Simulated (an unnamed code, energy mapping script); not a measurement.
# Spin model of EuZn2Sb2 from collinear orders

Wanted: the magnetic order of EuZn2Sb2, its couplings and an estimate of its ordering temperature, by PBE+U (7.2 eV).

Method: PBE with U = 7.2 eV on Eu f, ortho-atomic projectors, k-point spacing 0.4 1/Å; plane waves, U on orthogonalised atomic orbitals unless named otherwise, collinear spin, no spin–orbit coupling, in the unnamed code.

## (1) The structure

It takes space group P-3m1 (No. 164, trigonal). The conventional cell has a = 4.511 Å, b = 4.511 Å, c = 7.523 Å, α = 90.00°, β = 90.00°, γ = 120.00°. Nearest to Eu lie 6 Sb at 3.29 Å. Zn has 4 Sb at 2.70 to 2.79 Å nearest. Nearest to Sb lie 4 Zn at 2.70 to 2.79 Å and 3 Eu at 3.29 Å. Farther neighbours are not listed.

The cell comes from a database of computed structures, and need not be the one that the compound takes in experiment.

The U corrects the self-interaction that lets semilocal functionals spread d and f electrons too far. Its value here is typed, not computed. Settings are also changed on purpose: k-point spacing 0.4 1/Å.

## (2) A run to fix the orbital filling

A corrected shell can settle in several orbital fillings. One parallel run, with an occupation width a fifth wider than the orders use, therefore is to supply the occupation matrices. All orders start from them.

input.yaml

```yaml
crystal:
  lattice:
    - [4.510865259, 0.0, 0.0]
    - [-2.25543263, 3.906523907, 0.0]
    - [0.0, 0.0, 7.52254615]
  atoms:
    - { symbol: Eu, position: [0.0, 0.0, 0.0], spin: 7.0 }
    - { symbol: Zn, position: [0.666666667, 0.333333333, 0.36150299] }
    - { symbol: Zn, position: [0.333333333, 0.666666667, 0.63849701] }
    - { symbol: Sb, position: [0.666666667, 0.333333333, 0.73257433] }
    - { symbol: Sb, position: [0.333333333, 0.666666667, 0.26742567] }
magnetization:
  spin_polarized: true
kpoints:
  mp_grid: { grid: [5, 5, 3] }
hamiltonian:
  xc: pbe
  hubbard:
    sites: [{ species: Eu, l: f, u_eff: 7.2 }]
    projectors: ortho-atomic
scf:
  occupations: { method: fermi_dirac, width: 0.12 }
output:
  eigenvalues: true
```

On the command line:

```sh
$ dft run input.yaml --threads 4 --pin off --max-ram 8192MiB --backend cpu --events-out ev --progress --plain --runs-dir out
```

Numbers of over 12 decimals in the logs are rounded to 6 here.

The log of the run:

```text
Engine: dft, aarch64-unknown-linux-gnu
Pseudopotentials: kind: paw
Pseudopotential: Eu, paw, valence charge 17, recommended cutoff 420 eV (normal), Eu.paw
Pseudopotential: Zn, paw, valence charge 12, recommended cutoff 420 eV (normal), Zn.paw
Pseudopotential: Sb, paw, valence charge 15, recommended cutoff 420 eV (normal), Sb.paw
Functional definition: PBE
  parameter kappa = 0.804
  parameter beta = 0.066725
  exchange = pbe_x(kappa = kappa, mu = beta*pi^2/3)
  correlation = pbe_c(beta = beta)
Crystal: 5 atoms, lattice volume = 132.561 Å³
Basis set: ecut = 420 eV, 2575 PW (Γ)
Bands: 49, of which v1, the nominal top of the filled ones, is band 36 counted from 1 (35 counted from 0)
Symmetry: 12 space group operations
Space group: P-3m1 (ITA 164), of the structure as read, at distance tolerance 5.1e-5 Å
Magnetic group: BNS 164.85 (UNI 1315), of the structure as read, at distance tolerance 5.1e-5 Å
k-points: 12 of 75
Non-local potential: Eu, projectors of the file, l = 0: 3, l = 1: 2, l = 2: 2, l = 3: 3
Non-local potential: Zn, projectors of the file, l = 0: 2, l = 1: 2, l = 2: 3, l = 3: 1
Non-local potential: Sb, projectors of the file, l = 0: 2, l = 1: 2, l = 2: 2, l = 3: 2
PAW form: soft (Blöchl's): semilocal exchange-correlation on the pseudo side does not see the compensation charge
PAW one-centre angular grid: Eu, 590 points (default); XC on 64 Gauss nodes
PAW one-centre angular grid: Zn, 590 points (default); XC on 64 Gauss nodes
PAW one-centre angular grid: Sb, 590 points (default); XC on 64 Gauss nodes
Initial density: superposition of atomic densities (chi_scale 0.1, normalization cell, long waves kept (reshape's long-wave potential 0.08 eV rms))
Initial wavefunctions: pseudopotential atomic-orbital guess
Functional: x = pbe(κ = 0.804, μ = 0.219515), c = pbe(β = 0.066725)
SCF iter   1: F=—  HF=-28374.043689 eV  |F-HF|=—  |Δ(HF+E_count)|=         —  Δρ=4.41e-2 (↑4.41e-2 ↓2.22e-2)  dr2=3.79e0  dr2_m=6.74e-1  M=7.016 μB ∫|m|=7.187 μB  β_m=0.30  ethr=3.10e-3  ⟨swp⟩=6.5  Hψ=5151  notcnv=0  defer=6
preconditioner: auto → Kerker (q_TF=auto, 2.459 Å⁻¹)  [metal: Δε(μ)=0.091 eV  Ē_g=11.607 eV  σ=0.120 eV  W_gap=0.19  n_scr=34 (ndim 8)  ℏωp=22.6 eV  f_vac=0.016  D(μ)=0.69/eV (n_scr^D=2)]
spin=Collinear: Kerker preconditioning applied to the charge; magnetization (m = ρ↑ − ρ↓) channel mixes plain (no charge-response kernel on spin).
SCF iter   2: F=—  HF=-28374.403465 eV  |F-HF|=—  |Δ(HF+E_count)|=   3.60e-1  Δρ=2.66e-2 (↑2.66e-2 ↓1.55e-2)  dr2=1.65e0  dr2_m=2.61e-1  M=7.012 μB ∫|m|=7.191 μB  β_m=0.46  ethr=3.10e-3  ⟨swp⟩=3.2  Hψ=2347  notcnv=0
[...]
SCF iter   2: F=—  HF=-28375.639848 eV  |F-HF|=—  |Δ(HF+E_count)|=   8.12e-5  Δρ=7.74e-5 (↑7.74e-5 ↓7.15e-5)  dr2=2.54e-4  dr2_m=9.34e-8  M=7.001 μB ∫|m|=7.202 μB  β_m=0.30  ethr=5.69e-8  ⟨swp⟩=2.9  Hψ=2091  notcnv=0
SCF iter   3: F=—  HF=-28375.639814 eV  |F-HF|=—  |Δ(HF+E_count)|=   3.42e-5  Δρ=4.01e-5 (↑4.01e-5 ↓3.75e-5)  dr2=7.88e-5  dr2_m=1.22e-8  M=7.001 μB ∫|m|=7.202 μB  β_m=0.47  ethr=5.69e-8  ⟨swp⟩=2.8  Hψ=1918  notcnv=0
SCF iter   4: F=—  HF=-28375.639799 eV  |F-HF|=—  |Δ(HF+E_count)|=   1.49e-5  Δρ=1.28e-5 (↑1.25e-5 ↓1.28e-5)  dr2=1.13e-6  dr2_m=1.57e-9  M=7.001 μB ∫|m|=7.202 μB  β_m=0.44  ethr=5.69e-8  ⟨swp⟩=2.9  Hψ=1950  notcnv=0
SCF iter   5: F=—  HF=-28375.639799 eV  |F-HF|=—  |Δ(HF+E_count)|=   2.44e-7  Δρ=5.70e-6 (↑5.70e-6 ↓5.62e-6)  dr2=2.24e-7  dr2_m=1.36e-9  M=7.001 μB ∫|m|=7.202 μB  β_m=0.58  ethr=1.59e-9  ⟨swp⟩=2.0  Hψ=1775  notcnv=0
SCF iter   6: F=-28375.639799 eV  HF=-28375.639799 eV  |F-HF|=6.22e-9  |Δ(HF+E_count)|=   1.82e-8  Δρ=1.83e-6 (↑1.83e-6 ↓1.50e-6)  dr2=1.89e-8  dr2_m=4.93e-10  M=7.001 μB ∫|m|=7.202 μB  ethr=1.41e-10  ⟨swp⟩=6.2  Hψ=4090  notcnv=0
SCF 1 converged in 6 iterations: F = -28375.639799 eV  dr2 = 1.89e-8
[...]
SCF converged after 15 iterations (9 of them in the search for the orbital order of the open f shells)
Magnetization: 7.0006 μB (39.0003 up, 31.9997 down)
Absolute magnetization: 7.2042 μB (∫|ρ↑−ρ↓|, with the PAW one-centre terms)
Spin contamination: 0.0348 ħ² per cell (⟨S²⟩ above its minimum at these occupations)
Per-site moments (μB) at R_I (Å): [(6.950404, 1.357474), (-0.00871413, 1.113252), (-0.00871413, 1.113252), (-0.021374, 1.113252), (-0.021374, 1.113252)]
Free energy (F): -28375.639799 eV
Harris-Foulkes:  -28375.639799 eV  (|F-HF|=6.22e-9)
Internal energy: -28375.617621 eV  (E = F + TS)
E sigma→0 (E₀):  -28375.628710 eV
Entropy (-TS):   -0.022178 eV (-4.436 meV/atom)
Fermi energy:    9.584317 eV
--- Per-component energies (eV) ---
  E_band       = -310.170495
  E_kinetic    = 1027.458996
  E_local      = -8861.933529  (includes V_loc(G=0)·N_el)
  E_nonlocal   = 2434.908817
  E_hartree    = 3813.457432
  E_xc         = -727.989151
  E_vxc        = -498.836965  (∫ρ·V_xc dr)
  E_hubbard    = 0.143864  (on-site DFT+U / exact-exchange correction)
  E_vhub       = -24.821321  (the Hubbard potential's part of the band-sum identity)
  E_paw        = -19200.471323  (= ΣΔE_a)
  E_vpaw       = -2013.862774  (= ΣTr[D̂ρ^β])
  E_aug_tail   = -0.000714  (compensation charges beyond the density's cutoff)
  E_ewald      = -6861.192012
  E_smearing   = -0.022178  (= −TS)
  E_closure    = 0.000000  (closes the sum)
  Σ components = -28375.639799   (vs F -28375.639799, Δ=0.00e0)
--- Band table (eV; the first three rows and the last of 24) ---
  k-point 0 ↑: bands = [... 32 lower, 7.0277, 7.0861, 8.2090, 8.2090, 9.3655, 9.8937, 9.8937, 10.0675, ... 9 higher]
  k-point 1 ↑: bands = [... 32 lower, 7.0287, 7.0861, 8.1695, 8.5009, 8.5009, 9.2894, 9.2894, 9.3889, ... 9 higher]
  k-point 2 ↑: bands = [... 32 lower, 7.0072, 7.0458, 7.0580, 7.7357, 7.9872, 9.0003, 9.1151, 10.4922, ... 9 higher]
  k-point 11 ↓: bands = [... 32 lower, 11.2396, 11.5990, 12.6034, 12.8344, 13.5857, 14.4111, 14.5442, 15.3744, ... 9 higher]
Occupation matrices written to <dir>
```

Wall time 8.9 s (4 threads of Arm Neoverse V1, shared host); peak memory 0.55 GiB; 32 s of CPU time.

The run finished with changed settings (spacing = 0.4); it serves as a test.

## (3) Parallel start in cell A (10 atoms)

The parallel order is the zero of energy for this cell and mesh.

input.yaml

```yaml
crystal:
  lattice:
    - [-4.510865259, 0.0, 0.0]
    - [-1.0e-09, 7.813047814, 0.0]
    - [2.25543263, -3.906523907, -7.52254615]
  atoms:
    - { symbol: Eu, position: [0.0, 0.0, 0.0], spin: 7.0 }
    - { symbol: Eu, position: [0.5, 0.5, 0.0], spin: 7.0 }
    - { symbol: Zn, position: [0.319248504, 0.985915171, 0.63849701] }
    - { symbol: Zn, position: [0.819248505, 0.485915172, 0.63849701] }
    - { symbol: Zn, position: [0.680751495, 0.014084828, 0.36150299] }
    - { symbol: Zn, position: [0.180751495, 0.514084828, 0.36150299] }
    - { symbol: Sb, position: [0.133712834, 0.800379501, 0.26742567] }
    - { symbol: Sb, position: [0.633712835, 0.300379502, 0.26742567] }
    - { symbol: Sb, position: [0.866287165, 0.199620498, 0.73257433] }
    - { symbol: Sb, position: [0.366287165, 0.699620498, 0.73257433] }
magnetization:
  spin_polarized: true
kpoints:
  mp_grid: { grid: [4, 3, 4] }
hamiltonian:
  xc: pbe
  hubbard:
    sites:
      - { species: Eu, l: f, u_eff: 7.2 }
      - { site: 0, l: f, u_eff: 7.2, starting_ns: [{ spin: up, occupation_matrix: eu1_major }, { spin: down, occupation_matrix: eu1_minor }] }
      - { site: 1, l: f, u_eff: 7.2, starting_ns: [{ spin: up, occupation_matrix: eu1_major }, { spin: down, occupation_matrix: eu1_minor }] }
    projectors: ortho-atomic
    occupation_matrices:
      eu1_major:
        matrix:
          - [0.996, 0.0, 0.0, 0.0, 0.0, 0.0, 0.001]
          - [0.0, 0.995, 0.0, 0.0, -0.001, 0.0, 0.0]
          - [0.0, 0.0, 0.995, -0.001, 0.0, 0.0, 0.0]
          - [0.0, 0.0, -0.001, 0.995, 0.0, 0.0, 0.0]
          - [0.0, -0.001, 0.0, 0.0, 0.995, 0.0, 0.0]
          - [0.0, 0.0, 0.0, 0.0, 0.0, 0.997, 0.0]
          - [0.001, 0.0, 0.0, 0.0, 0.0, 0.0, 0.995]
      eu1_minor:
        matrix:
          - [0.001, 0.0, 0.0, 0.0, 0.0, 0.0, 0.0]
          - [0.0, 0.001, 0.0, 0.0, 0.0, 0.0, 0.0]
          - [0.0, 0.0, 0.001, 0.0, 0.0, 0.0, 0.0]
          - [0.0, 0.0, 0.0, 0.002, 0.0, 0.0, 0.0]
          - [0.0, 0.0, 0.0, 0.0, 0.002, 0.0, 0.0]
          - [0.0, 0.0, 0.0, 0.0, 0.0, 0.001, 0.0]
          - [0.0, 0.0, 0.0, 0.0, 0.0, 0.0, 0.001]
scf:
  occupations: { method: fermi_dirac, width: 0.1 }
output:
  eigenvalues: true
```

The log of the run:

```text
[...]
Crystal: 10 atoms, lattice volume = 265.122 Å³
Basis set: ecut = 420 eV, 5163 PW (Γ)
Bands: 94, of which v1, the nominal top of the filled ones, is band 71 counted from 1 (70 counted from 0)
Symmetry: 8 space group operations
[...]
k-points: 17 of 48
[...]
Starting moments: Σ|m| = 14 μB on 2 of 10 sites
[...]
SCF iter   1: F=—  HF=-56749.526263 eV  |F-HF|=—  |Δ(HF+E_count)|=         —  Δρ=1.81e-1 (↑1.81e-1 ↓1.35e-1)  dr2=1.46e1  dr2_m=6.00e1  M=14.194 μB ∫|m|=15.411 μB  β_m=1.00  ethr=3.10e-3  ⟨swp⟩=6.5  Hψ=13014  notcnv=0
[...]
SCF iter  11: F=—  HF=-56751.239620 eV  |F-HF|=—  |Δ(HF+E_count)|=   3.14e-2  Δρ=1.99e-4 (↑1.99e-4 ↓1.58e-4)  dr2=6.76e-5  dr2_m=5.09e-5  M=13.980 μB ∫|m|=14.416 μB  β_m=0.30  ethr=5.93e-7  ⟨swp⟩=2.0  Hψ=5363  notcnv=0  defer=267
[...]
spin-set hold released at iteration 11 (settled: charge residual and site-moment steps within their bounds): the magnetisation degrees of freedom join the quasi-Newton model from the next iteration; the mixer history was flushed
SCF iter  12: F=—  HF=-56751.256127 eV  |F-HF|=—  |Δ(HF+E_count)|=   1.65e-2  Δρ=1.83e-4 (↑1.44e-4 ↓1.83e-4)  dr2=5.19e-5  dr2_m=4.91e-5  M=13.980 μB ∫|m|=14.416 μB  β_m=0.65  ethr=4.76e-8  ⟨swp⟩=2.5  Hψ=6109  notcnv=0  defer=267
[...]
SCF iter  19: F=-56751.273001 eV  HF=-56751.273001 eV  |F-HF|=7.08e-9  |Δ(HF+E_count)|=   1.61e-8  Δρ=8.65e-7 (↑7.14e-7 ↓8.65e-7)  dr2=1.74e-8  dr2_m=4.89e-10  M=13.980 μB ∫|m|=14.413 μB  ethr=7.04e-11  ⟨swp⟩=15.9  Hψ=14110  notcnv=0
SCF 1 converged in 19 iterations: F = -56751.273001 eV  dr2 = 1.74e-8
[...]
SCF converged after 19 iterations
Magnetization: 13.9798 μB (77.9899 up, 64.0101 down)
Absolute magnetization: 14.4164 μB (∫|ρ↑−ρ↓|, with the PAW one-centre terms)
[...]
Per-site moments (μB) at R_I (Å): [(6.949561, 1.357474), (6.949561, 1.357474), (-0.00942021, 1.113252), (-0.00942021, 1.113252), (-0.00942021, 1.113252), (-0.00942021, 1.113252), (-0.022691, 1.113252), (-0.022691, 1.113252), (-0.022691, 1.113252), (-0.022691, 1.113252)]
Free energy (F): -56751.273001 eV
[...]
Internal energy: -56751.244461 eV  (E = F + TS)
E sigma→0 (E₀):  -56751.258731 eV
Entropy (-TS):   -0.028539 eV (-2.854 meV/atom)
Fermi energy:    9.600512 eV
[...]
--- Specified on-site occupations, and those of the state reported ---
  electrons in the specified blocks: 13.9540 specified, 13.9491 found
  site 1 (l=f) ↓: largest change of an orbital's occupation 0.0009; electrons 0.0090 specified, 0.0075 found; spectral distance 0.0012
[...]
site 1 (l=f) ↑: largest change of an orbital's occupation 0.0007; electrons 6.9680 specified, 6.9671 found; spectral distance 0.0008
[...]
--- Band table (eV; the first three rows and the last of 34) ---
  k-point 0 ↑: bands = [... 67 lower, 7.0644, 7.0843, 7.1300, 7.1483, 8.2093, 8.2098, 8.6884, 8.8931, ... 19 higher]
  k-point 1 ↑: bands = [... 67 lower, 7.0432, 7.0843, 7.1555, 7.3651, 8.1398, 8.3784, 8.3789, 8.4391, ... 19 higher]
  k-point 2 ↑: bands = [... 67 lower, 7.0843, 7.2149, 7.2424, 7.4534, 7.4721, 7.6754, 8.0773, 8.7442, ... 19 higher]
  k-point 16 ↓: bands = [... 67 lower, 11.6864, 11.7760, 12.0481, 12.2616, 13.1264, 13.7910, 13.7934, 14.3504, ... 19 higher]
Occupation matrices written to <dir>
```

Wall time 28 s (4 threads); peak memory 1.4 GiB; 1.8 min of CPU time.

The run ends ferromagnetic.

## (4) Run 2 (compensated +−; cell A, 10 atoms)

This order reverses 4 of the 6 neighbours at 4.51 Å, counted for an average magnetic atom.

Edit input.yaml of step 3 so:

```diff
@@ -7,3 +7,3 @@
     - { symbol: Eu, position: [0.0, 0.0, 0.0], spin: 7.0 }
-    - { symbol: Eu, position: [0.5, 0.5, 0.0], spin: 7.0 }
+    - { symbol: Eu, position: [0.5, 0.5, 0.0], spin: -7.0 }
     - { symbol: Zn, position: [0.319248504, 0.985915171, 0.63849701] }
@@ -26,3 +26,3 @@
       - { site: 0, l: f, u_eff: 7.2, starting_ns: [{ spin: up, occupation_matrix: eu1_major }, { spin: down, occupation_matrix: eu1_minor }] }
-      - { site: 1, l: f, u_eff: 7.2, starting_ns: [{ spin: up, occupation_matrix: eu1_major }, { spin: down, occupation_matrix: eu1_minor }] }
+      - { site: 1, l: f, u_eff: 7.2, starting_ns: [{ spin: up, occupation_matrix: eu1_minor }, { spin: down, occupation_matrix: eu1_major }] }
     projectors: ortho-atomic
```

The log of the run:

```text
[...]
Crystal: 10 atoms, lattice volume = 265.122 Å³
Basis set: ecut = 420 eV, 5163 PW (Γ)
Bands: 94, of which v1, the nominal top of the filled ones, is band 71 counted from 1 (70 counted from 0)
Symmetry: 4 space group operations
[...]
k-points: 17 of 48
[...]
Starting moments: Σ|m| = 14 μB on 2 of 10 sites
Starting magnetic order: antiferromagnet; a translation exchanges its spin sublattices: spin-degenerate at every k-point
[...]
WARN: the translation (0.5, 0.5, 0) carries every atom to within crystal.symmetry.tolerance of an atom of its element with the starting moment reversed, but both spin channels are solved: site 4 translated lies 5.00e-10 (fractional; 3.91e-9 Å) from site 5 (counted from 0 in this solve's list of atoms, which can differ from the deck's where the deck declares a space group, asks for a supercell or sets defects), and on [...]
SCF iter   1: F=—  HF=-56749.625326 eV  |F-HF|=—  |Δ(HF+E_count)|=         —  Δρ=1.60e-1 (↑1.60e-1 ↓1.60e-1)  dr2=1.47e1  dr2_m=6.00e1  M=-0.000 μB ∫|m|=15.141 μB  β_m=1.00  ethr=3.10e-3  ⟨swp⟩=5.9  Hψ=13182  notcnv=0  defer=20
[...]
SCF iter  19: F=-56751.271282 eV  HF=-56751.271282 eV  |F-HF|=7.35e-9  |Δ(HF+E_count)|=   1.67e-8  Δρ=8.15e-7 (↑8.12e-7 ↓8.15e-7)  dr2=1.73e-8  dr2_m=5.80e-10  M=-0.000 μB ∫|m|=14.327 μB  ethr=7.04e-11  ⟨swp⟩=14.6  Hψ=15279  notcnv=0
SCF 1 converged in 19 iterations: F = -56751.271282 eV  dr2 = 1.73e-8
[...]
SCF converged after 19 iterations
Magnetization: -0.0000 μB (71.0000 up, 71.0000 down)
Absolute magnetization: 14.3312 μB (∫|ρ↑−ρ↓|, with the PAW one-centre terms)
[...]
Per-site moments (μB) at R_I (Å): [(6.952926, 1.357474), (-6.952926, 1.357474), (0.00291431, 1.113252), (-0.00291431, 1.113252), (0.00291431, 1.113252), (-0.00291431, 1.113252), (0.0076251, 1.113252), (-0.0076251, 1.113252), (0.0076251, 1.113252), (-0.0076251, 1.113252)]
Free energy (F): -56751.271282 eV
[...]
Internal energy: -56751.243820 eV  (E = F + TS)
E sigma→0 (E₀):  -56751.257551 eV
Entropy (-TS):   -0.027462 eV (-2.746 meV/atom)
Fermi energy:    9.605078 eV
[...]
--- Specified on-site occupations, and those of the state reported ---
  electrons in the specified blocks: 13.9540 specified, 13.9503 found
[...]
--- Band table (eV; the first three rows and the last of 34) ---
  k-point 0 ↑: bands = [... 67 lower, 8.8508, 9.3473, 9.8039, 9.8080, 9.9631, 10.2756, 10.6687, 10.7958, ... 19 higher]
  k-point 1 ↑: bands = [... 67 lower, 8.4403, 8.6643, 9.3741, 9.4424, 9.4449, 9.9868, 11.1375, 11.3521, ... 19 higher]
  k-point 2 ↑: bands = [... 67 lower, 8.8166, 8.8168, 8.8818, 8.8835, 9.3959, 9.7809, 11.0924, 11.6447, ... 19 higher]
  k-point 16 ↓: bands = [... 67 lower, 7.9198, 8.2094, 8.2283, 8.3225, 10.3270, 10.4946, 11.3826, 11.5195, ... 19 higher]
Occupation matrices written to <dir>
```

Run time: 28 s. Hardware: 4 threads; peak memory 1.4 GiB; 1.8 min of CPU time.

The run ends antiferromagnetic, 0.59 meV a magnetic atom above the parallel order of its cell (energies taken at zero occupation width, not the printed F).

(Continued in part 2 of 2.)

[Logs and program files are shortened in this print: banners, set-up blocks, solver, clock and traceback lines can be left out without a mark of their own.]

[Logs are printed without paths, hosts, clocks, repeated set-up lines and the standing remarks that a program may print on its own settings, such as how far it seeks lower states.]

[Hosts, paths, dates, database ids (printed as entryN), source tags and the programs' standing remarks are cut or masked in the printed files.]

[Where a cell is said to come from a database of computed structures, the database is the Materials Project.]
